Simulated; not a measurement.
# Ru (P6_3/mmc): ballistic conductance, part 2 of 3

Is Ru (P6_3/mmc) a good ballistic conductor?

unnamed code; plane-wave DFT, PBEsol, PAW files; ballistic transport by layer matching (Landauer), zero bias.

So far, lead conductance per cell (G₀): step 3 (current along the normal of (001)) 1.34.

## 5. Current along the normal of (110)

The cell is set up so that its first two vectors span the (110) plane. A perfect crystal passes every channel, so the count of right-moving states at the Fermi level is the result.

This run holds the same structure in another cell (a 2.706 → 4.282 Å, b 4.282 → 4.687 Å, c 4.687 → 2.706 Å).

File input.yaml:

```yaml
crystal:
  lattice:
    - [4.2819, 0.0, 0.0]
    - [0.0, 4.6865830751, 0.0]
    - [0.0, 0.0, 2.7058]
  atoms:
    - { symbol: Ru, position: [0.25, 0.3333333333, 0.0] }
    - { symbol: Ru, position: [0.75, 0.6666666667, 0.0] }
    - { symbol: Ru, position: [0.75, 0.1666666667, 0.5] }
    - { symbol: Ru, position: [0.25, 0.8333333333, 0.5] }
hamiltonian:
  xc: pbesol
scf:
  occupations: { method: methfessel_paxton, width: 0.05 }
kpoints:
  mp_grid: { grid: [9, 9, 15] }
output:
  transmission:
    leads: [[0, 0]]
    kmesh: [20, 18]
    e_range: [-0.27, 0.27]
    de: 0.036
```

Started as:

```console
dft run input.yaml --threads 2 --pin off --max-ram 4096MiB --backend cpu --events-out ev --progress --plain --runs-dir out
```

Numbers of over 12 decimals in the logs are rounded to 6 here.

Output:

```text
[...]
Crystal: 4 atoms, lattice volume = 54.299 Å³
Basis set: ecut = 420 eV, 1057 PW (Γ)
Bands: 39, of which v1, the nominal top of the filled ones, is band 32 counted from 1 (31 counted from 0)
Symmetry: 16 space group operations
[...]
k-points: 200 of 1215
[...]
SCF iter   1: F=—  HF=-23266.011712 eV  |F-HF|=—  |Δ(HF+E_count)|=         —  Δρ=1.08e-2  dr2=3.96e-2  ethr=1.77e-3  ⟨swp⟩=5.5  Hψ=27324  notcnv=0  defer=6
[...]
SCF iter   6: F=-23266.004297 eV  HF=-23266.004297 eV  |F-HF|=3.01e-9  |Δ(HF+E_count)|=   7.56e-8  S|Δr|=    0.00e0  Δρ=5.52e-6  dr2=1.19e-8  ethr=1.56e-10  ⟨swp⟩=2.4  Hψ=15263  notcnv=0
SCF 1 converged in 6 iterations: F = -23266.004297 eV  dr2 = 1.19e-8
[...]
transmission: 88 of 880 steps passed
transmission: 176 of 880 steps passed
[...]
transmission: 880 of 880 steps passed
SCF converged after 6 iterations
[...]
Free energy (F): -23266.004297 eV
[...]
Internal energy: -23266.004662 eV  (E = F + TS)
E sigma→0 (E₀):  -23266.004388 eV
Entropy (-TS):   0.000365 eV (0.091 meV/atom)
Fermi energy:    23.373902 eV
[...]
--- Band table (eV; the first three rows and the last of 200) ---
  k-point 0: bands = [... 28 lower, 21.5487, 21.8490, 21.9880, 21.9911, 24.5747, 24.5782, 24.6155, 24.8179, ... 3 higher]
  k-point 1: bands = [... 28 lower, 21.5500, 21.8628, 21.8821, 21.8967, 23.4473, 24.6225, 24.8564, 25.0797, ... 3 higher]
  k-point 2: bands = [... 28 lower, 21.4900, 21.5997, 21.8511, 21.9130, 22.6674, 24.7270, 24.7341, 24.8931, ... 3 higher]
  k-point 199: bands = [... 28 lower, 23.1815, 23.2610, 24.1571, 24.2412, 24.9736, 24.9874, 25.0300, 25.0503, ... 3 higher]
--- Transmission ---
  basis      : 177 plane waves across, 8 finite elements along
  points     : 110, standing for a mesh of 20 x 18
[...]
crystal 0  : Ru4, at the sites [0, 0], period 2.7058 Å: whole cells are its period
[...]
filled         : 14.2 meV under the level at which it is neutral
    channels       : 3.833333e0 a spin
[...]
slowest decay  : 0.0475 /Å at (0.4500, 0.2222)
```

Run time: 40 min. Hardware: 2 threads of Arm Neoverse N1, shared host; peak memory 0.56 GiB.

Numbers from this step:

```yaml
cell_area: 20.07 Å²
ballistic_conductance_of_the_lead: 1.46e15 S/m²
estimated_errors_of_the_lead_s_conductance: 0, 4.9, 0.2 % (band edges, k-mesh, distance from neutral)
lead_conductance_per_cell: 3.788 G₀
```

Per spin. The open channels, zone mean, lead by energy, zero at the Fermi level:

```csv
energy (eV),"open channels, zone mean, lead"
-0.270,3.67
-0.234,3.86
-0.198,3.87
-0.162,3.83
-0.126,3.81
-0.090,3.66
-0.054,3.76
-0.018,3.78
0.018,3.83
0.054,3.86
0.090,3.78
0.126,3.76
0.162,3.87
0.198,3.9
0.234,3.87
0.270,3.98
```

Open channels over k1 and k2. At -0.0180 eV from the Fermi level (the log's summary may quote the solved energy on the other side of it).

Ten even steps from '_' (0.00) to '@' (8.00):
```
++::::**##%%@@##############@@%%##**::::
++::::**####++++++######++++++####**::::
++::::--##**********************##--::::
______--**************************--____
____..++##++------------------++##++..__
__....--##++------------------++##--....
::....++++++++----++++++----++++++++....
::....++++++++++++++++++++++++++++++....
::....++++++++++++++++++++++++++++++....
::....++++++++++++++++++++++++++++++....
::....++++++++----++++++----++++++++....
__....--##++------------------++##--....
____..++##++------------------++##++..__
______--**************************--____
++::::--##**********************##--::::
++::::**####++++++######++++++####**::::
++::::**##%%@@##############@@%%##**::::
++::::####@@@@##############@@@@####::::
```
Columns: k1 (b1) from -0.5 to 0.45; rows upwards: k2 (b2) from -0.5 to 0.444.

K parallel (0, 0); listed up to 1.5 Å⁻¹. Im kz of the slowest decaying states against energy, zero at the Fermi level:

```csv
energy (eV),decay 1 (Å⁻¹),decay 2 (Å⁻¹),decay 3 (Å⁻¹),decay 4 (Å⁻¹)
-0.270,0.295,0.334,0.387,0.545
-0.234,0.296,0.335,0.390,0.546
-0.198,0.296,0.336,0.393,0.548
-0.162,0.296,0.337,0.395,0.549
-0.126,0.296,0.338,0.397,0.550
-0.090,0.295,0.339,0.399,0.552
-0.054,0.293,0.340,0.401,0.553
-0.018,0.291,0.340,0.402,0.555
0.018,0.288,0.341,0.403,0.556
0.054,0.286,0.341,0.404,0.557
0.090,0.282,0.342,0.405,0.558
0.126,0.278,0.342,0.405,0.560
0.162,0.274,0.342,0.405,0.561
0.198,0.270,0.342,0.405,0.562
0.234,0.265,0.341,0.404,0.563
0.270,0.259,0.341,0.404,0.564
```

The ballistic conductance of the lead is 1.5e15 S/m², 4.5 % over the 1.4e15 S/m² of the last finished run, within the error estimates, leads' steps apart, of 3.9 and 4.9 %.

## 6. Current along the normal of (102)

The cell is set up so that its first two vectors span the (102) plane. A perfect crystal passes every channel, so the count of right-moving states at the Fermi level is the result.

This run holds the same structure in another cell (a 4.282 → 6.348 Å, b 4.687 → 2.706 Å, c 2.706 → 4.282 Å, β 90.0 → 47.6°).

File input.yaml:

```yaml
crystal:
  lattice:
    - [6.3481279548, 0.0, 0.0]
    - [0.0, 2.7058, 0.0]
    - [2.8882007012, 0.0, 3.1611650257]
  atoms:
    - { symbol: Ru, position: [0.6666666667, 0.0, 0.0833333333] }
    - { symbol: Ru, position: [0.8333333333, 0.5, 0.4166666667] }
    - { symbol: Ru, position: [0.1666666667, 0.5, 0.5833333333] }
    - { symbol: Ru, position: [0.3333333333, 0.0, 0.9166666667] }
hamiltonian:
  xc: pbesol
scf:
  occupations: { method: methfessel_paxton, width: 0.05 }
kpoints:
  mp_grid: { grid: [9, 15, 13] }
output:
  transmission:
    leads: [[0, 0]]
    kmesh: [18, 30]
    e_range: [-0.27, 0.27]
    de: 0.036
```

Output:

```text
Warning: crystal.symmetry: narrowed to the stabiliser of the k-point mesh — unitary ops 16 → 8; excluded 8 operations that carry a point of the 9×15×13 mesh (shift [0, 0, 0]) off the mesh (the run samples exactly the mesh kpoints.mp_grid names, as under crystal.symmetry.detect: false, and its converged state has the mesh's symmetry, not the crystal's; ε∞, the Born charges and the force constants of a linear response (`dielectric:` by the response, `phonons.method: dfpt`) are averaged over those of the crystal's operations that the state keeps within a tolerance, where `mesh_tensors`, `unaveraged_element` or `gamma_mean_max_change_ev_ang2` stands beside them; [rest of the remark cut]
Engine: dft, aarch64-unknown-linux-gnu
Pseudopotentials: kind: paw
Pseudopotential: Ru, paw, valence charge 16, recommended cutoff 420 eV (normal), Ru.paw
Functional definition: PBEsol
  exchange = pbesol_x
  correlation = pbesol_c
Crystal: 4 atoms, lattice volume = 54.299 Å³
Basis set: ecut = 420 eV, 1057 PW (Γ)
Bands: 39, of which v1, the nominal top of the filled ones, is band 32 counted from 1 (31 counted from 0)
Symmetry: 8 space group operations
k-points: 472 of 1755
Non-local potential: Ru, projectors of the file, l = 0: 3, l = 1: 2, l = 2: 2, l = 3: 1
PAW form: soft (Blöchl's): semilocal exchange-correlation on the pseudo side does not see the compensation charge
PAW frozen core: Ru, regenerated for the run's functional, and the local potential with it (the file was generated under x = pbe(κ = 0.804, μ = 0.219515), c = pbe(β = 0.066725))
PAW one-centre angular grid: Ru, 590 points (default); XC on 64 Gauss nodes
Initial density: superposition of atomic densities (neutral atoms: chi_scale 0, normalization atom), corrected by the library's trained network
Initial wavefunctions: pseudopotential atomic-orbital guess
Functional: x = pbesol(κ = 0.804, μ = 0.123457), c = pbesol(β = 0.046)
SCF iter   1: F=—  HF=-23266.005612 eV  |F-HF|=—  |Δ(HF+E_count)|=         —  Δρ=1.07e-2  dr2=3.91e-2  ethr=1.77e-3  ⟨swp⟩=5.6  Hψ=64206  notcnv=0  defer=9
preconditioner: auto → Kerker (q_TF=auto, 2.804 Å⁻¹)  [metal: Δε(μ)=0.002 eV  Ē_g=5.308 eV  σ=0.050 eV  W_gap=0.04  n_scr=20 (ndim 8)  ℏωp=28.5 eV  f_vac=0.000  D(μ)=3.81/eV (n_scr^D=42)]
SCF iter   2: F=—  HF=-23265.999824 eV  |F-HF|=—  |Δ(HF+E_count)|=   5.79e-3  S|Δr|=    0.00e0  Δρ=5.22e-3  dr2=7.96e-3  ethr=6.11e-5  ⟨swp⟩=2.2  Hψ=39478  notcnv=0  defer=532
SCF iter   3: F=—  HF=-23265.998593 eV  |F-HF|=—  |Δ(HF+E_count)|=   1.23e-3  S|Δr|=    0.00e0  Δρ=8.24e-4  dr2=1.12e-4  ethr=1.24e-5  ⟨swp⟩=2.1  Hψ=26774  notcnv=0  defer=532
SCF iter   4: F=—  HF=-23265.998648 eV  |F-HF|=—  |Δ(HF+E_count)|=   5.49e-5  S|Δr|=    0.00e0  Δρ=7.40e-5  dr2=1.75e-6  ethr=1.76e-7  ⟨swp⟩=2.8  Hψ=31821  notcnv=0  defer=532
SCF iter   5: F=—  HF=-23265.998645 eV  |F-HF|=—  |Δ(HF+E_count)|=   2.64e-6  S|Δr|=    0.00e0  Δρ=2.29e-5  dr2=2.58e-7  ethr=1.56e-10  ⟨swp⟩=6.2  Hψ=62069  notcnv=0
SCF iter   6: F=-23265.998645 eV  HF=-23265.998645 eV  |F-HF|=3.17e-9  |Δ(HF+E_count)|=   6.71e-8  S|Δr|=    0.00e0  Δρ=5.39e-6  dr2=1.16e-8  ethr=1.56e-10  ⟨swp⟩=2.2  Hψ=35616  notcnv=0
SCF 1 converged in 6 iterations: F = -23265.998645 eV  dr2 = 1.16e-8
[...]
transmission: 128 of 1280 steps passed
transmission: 256 of 1280 steps passed
[...]
transmission: 768 of 1280 steps passed
WARN: the run was ended behind the SCF: a stop after 808 completed steps of the transmission. The result of record stands; what else was asked for is given out only as far as it was finished by then, or is formed of that. The run will not end as completed
SCF converged after 6 iterations
Stability not checked: this state was not tested for a lower state beside it, because cold or Methfessel-Paxton smearing, or corrected tetrahedra, fill the levels in a way that the test cannot read (fill_not_monotonic; see scf.lower_state_search)
Free energy (F): -23265.998645 eV
Harris-Foulkes:  -23265.998645 eV  (|F-HF|=3.17e-9)
Internal energy: -23265.998379 eV  (E = F + TS)
E sigma→0 (E₀):  -23265.998578 eV
Entropy (-TS):   -0.000266 eV (-0.066 meV/atom)
Fermi energy:    23.373376 eV
Step filling:    the computed levels leave a gap of 0.0001 eV = 0.0 smearing widths at the electron count; against every level under it full and every level over it empty, smearing changes F+E_penalty+E_count by -0.136 meV and its σ→0 estimate by -0.070 meV
--- Per-component energies (eV) ---
  E_band       = -220.153720
  E_kinetic    = 2055.593439
  E_local      = -5031.179691  (includes V_loc(G=0)·N_el)
  E_nonlocal   = 1378.348489
  E_hartree    = 1610.513658
  E_xc         = -758.049933
  E_vxc        = -954.932429  (∫ρ·V_xc dr)
  E_paw        = -13597.326145  (= ΣΔE_a)
  E_vpaw       = -889.006697  (= ΣTr[D̂ρ^β])
  E_aug_tail   = -0.000837  (compensation charges beyond the density's cutoff)
  E_ewald      = -8924.910542
  E_core_change = 1.013184  (= ΣΔE_core)
  E_smearing   = -0.000266  (= −TS)
  E_closure    = -0.000000  (closes the sum)
  Σ components = -23265.998645   (vs F -23265.998645, Δ=0.00e0)
--- Band table (eV; the first three rows and the last of 472) ---
  k-point 0: bands = [... 28 lower, 21.5495, 21.8494, 21.9895, 21.9910, 24.5765, 24.5784, 24.6148, 24.8203, ... 3 higher]
  k-point 1: bands = [... 28 lower, 21.8026, 22.0466, 22.0561, 22.1812, 23.7124, 24.6042, 24.7344, 25.0983, ... 3 higher]
  k-point 2: bands = [... 28 lower, 21.6832, 22.2254, 22.2469, 22.7925, 22.8904, 24.4896, 24.6519, 24.6651, ... 3 higher]
  k-point 471: bands = [... 28 lower, 22.1913, 22.2025, 24.7620, 24.7968, 25.1347, 25.1567, 25.2364, 25.2628, ... 3 higher]
Error: SIGTERM received: cancelled by the caller after 808 completed steps of the transmission, in an analysis behind the self-consistent cycle: that cycle's result was reported, and what else the deck asks for behind it is given out only as far as it was finished by then, or is formed of that: a resume of the run directory makes the rest
```

The job ended after 27 min (2 threads; peak memory 0.82 GiB).

The run was cut off at the time limit after its SCF cycle had converged; no result of it is taken.

The program's message: “Error: SIGTERM received: cancelled by the caller after 808 completed steps of the transmission, in an analysis behind the self-consistent cycle: that cycle's result was reported, and what else the dec …”

## 7. Sums over the Fermi surface

This step: plane-wave DFT, PBEsol, PAW files; ballistic transport by layer matching (Landauer), zero bias; Drude sums at 300 K from the states by energy.

This step gave:

```yaml
neutral_level: -0.01674 eV from the run's Fermi level
dos_at_the_fermi_level: 1.608 states/eV a cell
dos_at_the_fermi_level_per_atom: 0.8040 states/eV an atom
plasma_energies: 8.421, 8.421, 9.421 eV
r_m_s_fermi_speed: 704697 m/s
resistivity_x_relaxation_time_principal_values: 5.51e-22, 6.90e-22, 6.90e-22 Ω m s
resistivity_x_relaxation_time: 6.37e-22 Ω m s
```

Conductivity over relaxation time, 300 K, Cartesian axes of the cell (S/(m s)):

```
1449390000000000065536                 -11504                      0
                -11504 1449390000000000065536                    652
                     0                    652 1813740000000000131072
```

Table of density of states, thermal kernel of 300 K by energy, zero at the neutral level; read off at these points:

```csv
energy (eV),"density of states, thermal kernel of 300 K (states/eV a cell)"
-1.50,3.33
-1.35,2.76
-1.20,2.32
-1.05,1.96
-0.95,1.91
-0.80,1.90
-0.65,1.87
-0.50,1.78
-0.35,1.71
-0.20,1.65
-0.05,1.62
0.00,1.61
0.05,1.60
0.20,1.60
0.35,1.64
0.50,1.74
0.65,2.02
0.80,2.31
0.95,2.55
1.05,2.64
1.20,3.10
1.35,3.58
1.50,4.13
```

The squared plasma energy by chemical potential, zero at the neutral level:

```csv
chemical potential (eV),xx = yy (eV²),zz (eV²)
-1.50,67.2,83.1
-1.40,64.6,85.5
-1.30,62.3,86.5
-1.20,60.6,87.4
-1.10,59.6,87.8
-1.00,59.5,87.6
-0.90,60.1,87.0
-0.80,61.2,86.2
-0.65,63.4,87.7
-0.55,64.8,90.9
-0.45,66.1,94.4
-0.35,67.2,95.7
-0.25,68.3,93.9
-0.15,69.3,91.8
-0.05,70.4,89.7
0.00,70.9,88.7
0.05,71.4,87.8
0.15,72.3,86.0
0.25,73.0,84.4
0.35,73.4,83.1
0.45,73.6,82.2
0.55,73.3,80.7
0.65,72.6,77.6
0.80,72.1,83.7
0.90,71.1,89.3
1.00,69.1,94.8
1.10,67.0,97.2
1.20,65.6,96.6
1.30,65.2,93.4
1.40,63.9,88.0
1.50,61.3,80.5
```

The last column is rho x lambda for a spherical Fermi surface alone. Sharvin, by row:

```csv
run,G per area (S/m²),0.75 / (G per area) (Ω m²)
hkl001,1.64e15,4.58e-16
hkl100,1.40e15,5.36e-16
hkl110,1.46e15,5.13e-16
```

(Continued in part 3 of 3.)

[Logs are printed without paths, hosts, clocks, repeated set-up lines and the standing remarks that a program may print on its own settings, such as how far it seeks lower states.]

[Hosts, paths, dates, database ids (printed as entryN), source tags and the programs' standing remarks are cut or masked in the printed files.]
